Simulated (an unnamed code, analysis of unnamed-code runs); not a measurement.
# The substitutional impurity Mg_B in BN (F-43m) at charge 0, part 2 of 2

Aim: the structure, spin and electronic states of Mg_B in BN (F-43m) with charge 0. The model is a cell of 64 host atoms with 1 B taken out and 1 Mg put in.

unnamed code; plane-wave PAW DFT, LDA; relaxation and single points of a defect supercell.

So far: Set-up; Relaxation, LDA.

### 3. Levels and charges at this geometry

Level of this step: plane-wave PAW DFT, LDA; single point of a neutral defect supercell on the structure relaxed with LDA (unnamed code).

The relaxed structure is kept and the sampling changed to a 2×2×2 shifted mesh. This run also reports how far each state near the gap is spread, and the spin density at the nuclei.

The sampling is now a 2×2×2 shifted mesh.

Contents of q0_M1.point/input.yaml:

```yaml
crystal:
  checkpoint: "../q0_M1.relax_smeared.run"
  host: checkpoint
basis:
  ecutwfc: 420
  xc_grid: 2
hamiltonian:
  xc: lda
kpoints:
  mp_grid: { grid: [2, 2, 2], shift: [0.5, 0.5, 0.5] }
magnetization:
  spin_polarized: true
  initial_magnetization: 1
  spin_locking: { lock_magnetization: hard }
scf:
  occupations: { method: fermi_dirac, width: 0.01 }
  max_iter: 100
output:
  forces: true
  eigenvalues: true
  charged_corrections:
    epsilon: 4.61
    static_epsilon: 6.79
    defect_position: [0.5, 0.5, 0.5]
  eigenstates: { localisation: true }
  populations: true
  efg: {}
  band_densities: [{ bands: [v1, v1] }, { bands: [c1, c1] }]
  write_density: true
  write_potential: true
  volumetric_format: npy
checkpoint:
  write: "../q0_M1.point.run"
  compress: false
  write_wavefunctions: false
  write_every: 100000
```

Command:

```
dft run input.yaml --threads 4 --pin off --max-ram 8478MiB --backend cpu --events-out ev --progress --plain --runs-dir out
```

Numbers of over 12 decimals in the logs are rounded to 6 here.

The log of the run:

```text
[...]
crystal.checkpoint: the structure is that of <dir>, a `relax` run, at its step 7: its result, under lda at a charge of 0 e; 64 atoms read, 0 with a starting moment; no density is read with it (checkpoint.read); crystal.structure_sha256 for this input is
[...]
Crystal: 64 atoms, lattice volume = 367.234 Å³
Basis set: ecut = 420 eV, 7123 PW (Γ), exchange–correlation on 96×96×96 points (8 copies of the dense FFT grid, shifted against one another)
Bands: 196, of which v1, the nominal top of the filled ones, is band 132 counted from 1 (131 counted from 0)
Symmetry: 1 space group operations
[...]
k-points: 4 of 8 (time reversal used)
[...]
Starting moments: Σ|m| = 1 μB on 64 of 64 sites
[...]
SCF iter   1: F=—  HF=-18620.302629 eV  |F-HF|=—  |Δ(HF+E_count)|=         —  Δρ=7.77e-2 (↑7.77e-2 ↓7.55e-2)  dr2=7.49e1  dr2_m=9.04e-3  M=1.000 μB ∫|m|=1.000 μB  β_m=0.30  ethr=3.10e-3  ⟨swp⟩=6.0  Hψ=6759  notcnv=0  defer=216
[...]
spin=Collinear: Kerker preconditioning applied to the charge; magnetization (m = ρ↑ − ρ↓) channel mixes plain (no charge-response kernel on spin).
SCF iter   2: F=—  HF=-18605.281506 eV  |F-HF|=—  |Δ(HF+E_count)|=    1.50e1  Δρ=5.19e-2 (↑5.19e-2 ↓5.04e-2)  dr2=3.49e1  dr2_m=6.60e-3  M=1.000 μB ∫|m|=1.001 μB  β_m=0.57  ethr=3.10e-3  ⟨swp⟩=2.0  Hψ=2776  notcnv=0  defer=464
[...]
SCF iter  17: F=-18591.874759 eV  HF=-18591.874759 eV  |F-HF|=1.79e-8  |Δ(HF+E_count)|=   4.33e-9  Δρ=1.97e-6 (↑2.38e-7 ↓1.97e-6)  dr2=2.15e-8  dr2_m=2.99e-9  M=1.000 μB ∫|m|=1.052 μB  ethr=3.80e-11  ⟨swp⟩=19.6  Hψ=12936  notcnv=0
SCF 1 converged in 17 iterations: F = -18591.874759 eV  dr2 = 2.15e-8
[...]
SCF converged after 17 iterations
[...]
Magnetization: 1.0000 μB (132.0000 up, 131.0000 down)
Absolute magnetization: 1.0527 μB (∫|ρ↑−ρ↓|, with the PAW one-centre terms)
[...]
Per-site moments (μB) at R_I (Å): [(-8.826116146753071e-5, 0.639335), (-0.000409004, 0.636410), (-0.000408202, 0.636416), [... 61 left out ...]
Free energy (F): -18591.874759 eV
[...]
Internal energy: -18591.860897 eV  (E = F + TS)
E sigma→0 (E₀):  -18591.867828 eV
Entropy (-TS):   -0.013862 eV (-0.217 meV/atom)
Fermi energy:    11.705392 (↑ 14.325500, ↓ 11.705392) eV
[...]
--- Forces (eV/Å), atoms counted from 1 ---
  atom   1  B     -0.00108297     0.00022004     0.00033776
  atom   2  B     -0.00004834     0.00871599    -0.00919694
  [... 5 atoms left out ...]
  atom   8  N      0.00328112     0.00098017    -0.00457981
  [... 3 atoms left out ...]
  atom  12  B     -0.04603885     0.09689084     0.04612751
  [... 6 atoms left out ...]
  atom  19  B     -0.04888025    -0.04785563    -0.08889065
  [... 7 atoms left out ...]
  atom  27  B     -0.04919658     0.04814160     0.09518333
  atom  28  B     -0.04726693    -0.09441967    -0.04546531
  [... 2 atoms left out ...]
  atom  31  N      0.00152801    -0.00037334     0.00016677
  [... 14 atoms left out ...]
  atom  46  N     -0.00045347    -0.00288250    -0.00439899
  [... 3 atoms left out ...]
  atom  50  B     -0.09595454    -0.04340333    -0.04240735
  [... 2 atoms left out ...]
  atom  53  N      0.00034716     0.00203316     0.00124973
  [... 3 atoms left out ...]
  atom  57  Mg     0.00146257    -0.00058080     0.00027392
  [... 7 atoms left out ...]
  max |Σ_I F_I| component: 1.48e-4 eV/Å
--- PAW observables at the nuclei: V_zz in 10²¹ V/m², potentials from the cell's mean, atoms counted from 1 ---
  [... 14 lines on atoms farther from the defect left out ...]
  atom   8  N  V_zz =    -4.597477   η = 0.0003   by run symmetry: allowed
            electrostatic potential = -519.591998 V   contact ρ = 1387.459496 e/Å³   contact ρ_s (e/Å³): all electrons +0.029986, valence +0.170371
  [... 6 lines on atoms farther from the defect left out ...]
  atom  12  B  V_zz =    -0.344823   η = 0.6928   by run symmetry: allowed
[...]
atom  19  B  V_zz =    -0.344244   η = 0.6812   by run symmetry: allowed
[...]
atom  27  B  V_zz =    -0.345741   η = 0.6910   by run symmetry: allowed
[...]
atom  28  B  V_zz =    -0.345125   η = 0.6939   by run symmetry: allowed
[...]
atom  31  N  V_zz =    -4.614399   η = 0.0002   by run symmetry: allowed
[...]
atom  46  N  V_zz =    -4.609439   η = 0.0004   by run symmetry: allowed
[...]
atom  50  B  V_zz =    -0.345189   η = 0.7019   by run symmetry: allowed
[...]
atom  53  N  V_zz =    -4.620191   η = 0.0002   by run symmetry: allowed
[...]
atom  57  Mg V_zz =    +0.011156   η = 0.5846   by run symmetry: allowed
[...]
--- Band table (eV; the first three rows and the last of 8) ---
[...]
[... further k-points left out ...]
--- Löwdin populations: 64 sites ---
  site symbol       q [e]    m [muB]
     0      B      2.7113    -0.0014
     1      B      2.7123    -0.0020
  [... 5 atoms left out ...]
     7      N      5.5131     0.1288
  [... 3 atoms left out ...]
    11      B      2.7451    -0.0023
  [... 6 atoms left out ...]
    18      B      2.7451    -0.0023
  [... 7 atoms left out ...]
    26      B      2.7451    -0.0023
    27      B      2.7450    -0.0023
  [... 2 atoms left out ...]
    30      N      5.5136     0.1278
  [... 14 atoms left out ...]
    45      N      5.5134     0.1281
  [... 3 atoms left out ...]
    49      B      2.7450    -0.0023
  [... 2 atoms left out ...]
    52      N      5.5137     0.1275
  [... 3 atoms left out ...]
    56     Mg      8.3341    -0.0028
  [... 7 atoms left out ...]
  spilling = 0.003583 (of n_electrons = 263.000000)
--- Band densities, each state counted as filled ---
  window                                       electrons  max residual (eV)  cut levels
  bands: [v1, v1]                    1.000000 + 1.000000             1.1e-8           8
  bands: [c1, c1]                    1.000000 + 1.000000             4.5e-5           8
```

The job ended after 66 s (4 threads of Arm Neoverse V2, shared host; peak memory 1.7 GiB).

Reading the cycles: dr2 is the Hartree energy of the density residual (eV), the measure of convergence; HF is the Harris–Foulkes estimate of the energy, which meets the free energy F at convergence.

Under LDA at a 2×2×2 shifted mesh the largest force component on this structure is 0.10 eV/Å.

States next to the filling edge at the first k-point, on the run's own zero (eigenstates.tsv). The participation number counts the atoms that a state is spread over, of 64; bands count from 0.

| spin | band | energy (eV) | occupation | participation | largest share on | share |
| --- | --- | --- | --- | --- | --- | --- |
| down | 126 | 10.309 | 1.00 | 44.3 | N30 | 0.03 |
| down | 127 | 10.874 | 1.00 | 39.5 | N53 | 0.06 |
| down | 128 | 10.875 | 1.00 | 39.4 | N46 | 0.06 |
| down | 129 | 11.069 | 1.00 | 4.7 | N8 | 0.44 |
| down | 130 | 11.705 | 0.51 | 11.8 | N46 | 0.19 |
| down | 131 | 11.706 | 0.50 | 11.9 | N31 | 0.24 |
| down | 132 | 17.103 | 0.00 | 60.3 | B3 | 0.02 |
| down | 133 | 17.104 | 0.00 | 60.3 | B4 | 0.03 |
| down | 134 | 17.148 | 0.00 | 60.4 | B59 | 0.02 |
| down | 135 | 18.437 | 0.00 | 57.8 | Mg57 | 0.03 |
| down | 136 | 18.453 | 0.00 | 57.7 | B50 | 0.03 |
| up | 126 | 10.279 | 1.00 | 44.4 | N30 | 0.03 |
| up | 127 | 10.819 | 1.00 | 37.2 | N53 | 0.07 |
| up | 128 | 10.819 | 1.00 | 37.2 | N46 | 0.07 |
| up | 129 | 10.895 | 1.00 | 5.1 | N8 | 0.42 |
| up | 130 | 11.562 | 1.00 | 14.1 | N46 | 0.22 |
| up | 131 | 11.562 | 1.00 | 14.1 | N31 | 0.17 |
| up | 132 | 17.089 | 0.00 | 60.3 | B3 | 0.02 |
| up | 133 | 17.090 | 0.00 | 60.3 | B4 | 0.03 |
| up | 134 | 17.132 | 0.00 | 60.4 | B59 | 0.02 |
| up | 135 | 18.416 | 0.00 | 57.7 | Mg57 | 0.03 |
| up | 136 | 18.441 | 0.00 | 57.7 | B50 | 0.03 |

Valence electrons by atom (Löwdin), nearest atoms first, with the excess over far atoms of the same element, which can also hold differences between inequivalent host sites (the log counts sites from 0):

| atom | distance from the centre (Å) | electrons | excess |
| --- | --- | --- | --- |
| Mg57 | 0.00 | 8.334 | - |
| N8 | 1.81 | 5.513 | 0.265 |
| N31 | 1.81 | 5.514 | 0.265 |
| N53 | 1.81 | 5.514 | 0.265 |
| N46 | 1.81 | 5.513 | 0.265 |
| B19 | 2.56 | 2.745 | 0.030 |
| B28 | 2.56 | 2.745 | 0.029 |
| B50 | 2.56 | 2.745 | 0.029 |

The largest moments in the atoms' spheres: N8 0.07, N46 0.07, N31 0.07, N53 0.07, N6 0.02, N48 0.02 μB.

Isotropic hyperfine couplings from the contact spin densities (Fermi contact term with core polarisation, no dipolar part), the largest:

| atom | isotope | distance from the centre (Å) | contact spin density (e/Å³) | A (MHz) |
| --- | --- | --- | --- | --- |
| Mg57 | 25Mg | 0.00 | -0.130 | 5.3 |
| B19 | 11B | 2.56 | -0.0183 | -3.9 |
| B12 | 11B | 2.56 | -0.0183 | -3.9 |
| B34 | 11B | 2.56 | -0.0183 | -3.9 |
| B59 | 11B | 2.57 | -0.0182 | -3.9 |
| B44 | 11B | 2.57 | -0.0182 | -3.9 |
| B42 | 11B | 2.57 | -0.0182 | -3.9 |
| B27 | 11B | 2.56 | -0.0182 | -3.9 |
| B28 | 11B | 2.56 | -0.0182 | -3.9 |
| B58 | 11B | 2.57 | -0.0182 | -3.9 |

Spin density in the ac plane at fractional y = 0.500, through the centre, with atoms of B and Mg within 0.45 Å of it.

Ten even steps from '_' (-0.13 × 1e-2 e/Å³) to '@' (1.20 × 1e-2 e/Å³), each cell a mean:
```
::::......__....________....____....::--
::................____................::
....::--::..........__..........--::....
__..::----........____........::==--....
__....::....__________________..::....__
__........______..........______......__
__........____--==--::--==::____........
__......____::++**--::++**==..__........
____....__..::====--====++--..__......__
__________....::::**@@==::::..__________
______..__..::----==**------..____..____
__......____::++**--::==**==..__......__
__........__..==++--::==++--____........
__........____..::::..::::______........
__........________......______........__
__..::----......__________......--::....
....::----..........__........::----....
......::::........____..........::::....
::::..............______..............::
::::....__________________________..::::
```
Columns run along a (7.2 Å), rows up along c (7.2 Å). Atoms in or near the plane, at fractional coordinates: B at (0.00, 0.00), B at (0.25, 0.25), B at (0.00, 0.50), B at (0.25, 0.75), B at (0.50, 0.00), B at (0.75, 0.25), Mg at (0.50, 0.50), B at (0.75, 0.75).

Valence density in the ac plane at fractional y = 0.500, through the centre, with atoms of B and Mg within 0.45 Å of it. It is the smooth field of the valence electrons, not physical close to the nuclei.

Ten steps, logarithmic in the rise over the least value, from '0' (0 e/Å³) to '9' (25 e/Å³), each cell a mean:
```
22210001222221000122
22211112222221111222
11222222211122222221
01122222100112222210
00122122100012212210
00122221100012222210
11222221100012222211
22221111112111111222
22210000267410001122
12210000489720000122
22210000378610000122
22211011134211111222
11222111100011122221
01122221100012222210
00122121000012212210
00122222100012222210
11222222111122222211
22221112222222111222
22210011222221001122
12210001221221000122
```
Columns run along a (7.2 Å), rows up along c (7.2 Å). Atoms in or near the plane, at fractional coordinates: B at (0.00, 0.00), B at (0.25, 0.25), B at (0.00, 0.50), B at (0.25, 0.75), B at (0.50, 0.00), B at (0.75, 0.25), Mg at (0.50, 0.50), B at (0.75, 0.75).

Electrostatic potential energy in the ac plane at fractional y = 0.500, through the centre, with atoms of B and Mg within 0.45 Å of it. With pseudopotentials it is smooth inside the atoms' cores, unlike the true potential.

Values in eV, 11 rows by 16 columns, each cell a mean:
```
-26  -2  11  13  14  13   6 -18 -27  -2  11  13  14  12   6 -17
 11  11   9  -1  -5   6  11  11  11  11  10   0  -6   5  11  11
 14  13   1 -37 -46 -11  11  14  14  13   4 -34 -47 -15  10  14
 13  12   8  -6 -10   5  11  12  11  12   9  -4 -11   3  11  13
-16   2  11  13  13  12   5 -16 -24  -3  10  13  13  12   8  -9
-45 -12  11  14  14  12  -2 -42 -49 -20   8  14  14  13   3 -35
 -1   7  11  11  11  11   8  -2  -7   5  11  12  11  11  10   2
 14  13   5 -20 -27  -2  12  13  13  13   7 -17 -28  -5  11  14
 14  13   3 -31 -39  -7  11  14  14  13   5 -27 -40 -11  10  14
  6   9  10   7   6  10  11   7   6  10  11   8   6   9  10   7
-40 -10  11  14  14  13   4 -30 -40 -10  11  14  14  13   4 -30
```
Columns run along a (7.2 Å; values clipped at the 3rd and 97th percentile), rows up along c (7.2 Å). Atoms in or near the plane, at fractional coordinates: B at (0.00, 0.00), B at (0.25, 0.25), B at (0.00, 0.50), B at (0.25, 0.75), B at (0.50, 0.00), B at (0.75, 0.25), Mg at (0.50, 0.50), B at (0.75, 0.75).

From the caveats of place-levels on the LDA run of this state at a 2×2×2 shifted mesh, each cut to its opening words:

- charge 0 (1 μB): its alignment with the host at atomic sites is doubtful: the mean over the far sites moves by -0.0635 eV from their farther parts to their nearer, more than [...]

### 4. Results

```yaml
charge: 0
total_moment: 1.00 μB, locked in the input
energy_gained_in_the_first_finished_relaxation_of_this_state_as_set_up: 12.14 eV, from the randomly displaced start
largest_displacement_from_the_ideal_sites: 0.26 Å
neighbours_of_mg57: N 1.81, N 1.81, N 1.81, N 1.81, B 2.57, B 2.57, B 2.57, B 2.57, B 2.57, B 2.57, B 2.57, B 2.57, B 2.57, B 2.57 Å
move_of_mg57_off_its_site: 0.00 Å
states_at_the_filling_edge: filled in part
largest_moment_in_an_atom_s_sphere: 0.07 μB on N8; 3 others come within a tenth of that
```

In words: At charge 0 the cell relaxes by 12.14 eV from its start (a figure that depends in part on that start) in its first finished relaxation; after the last one (LDA) atoms stand up to 0.26 Å from the ideal sites. place-levels (LDA) holds charge 0 at 1 μB, and puts (0/−1) at 0.49 eV above the valence top, with a gap of 4.39 eV. The energy fell by 12.136 eV from the randomly displaced start; against the sites as typed, N8 ends farthest off, by 0.26 Å. Under LDA at a 2×2×2 shifted mesh, some levels at the filling edge are filled in part, under a smearing of 0.01 eV. Under LDA the spin or a carrier reads as spread out; as far as it is, those hyperfine couplings shrink as the cell grows and aren't those of a centre alone. What this leaves open: the images are only 7.2 Å apart; LDA makes the gap too small and tends to spread out bound carriers.

[Logs are printed without paths, hosts, clocks, repeated set-up lines and the standing remarks that a program may print on its own settings, such as how far it seeks lower states.]

[Hosts, paths, dates, database ids (printed as entryN), source tags and the programs' standing remarks are cut or masked in the printed files.]

[A defect's name tells the site on which it was built; relaxed atoms can leave that site.]

[For some hosts the program warned that the k-mesh of the response run may be too coarse for force constants and the static dielectric constant; such warnings are not shown here.]
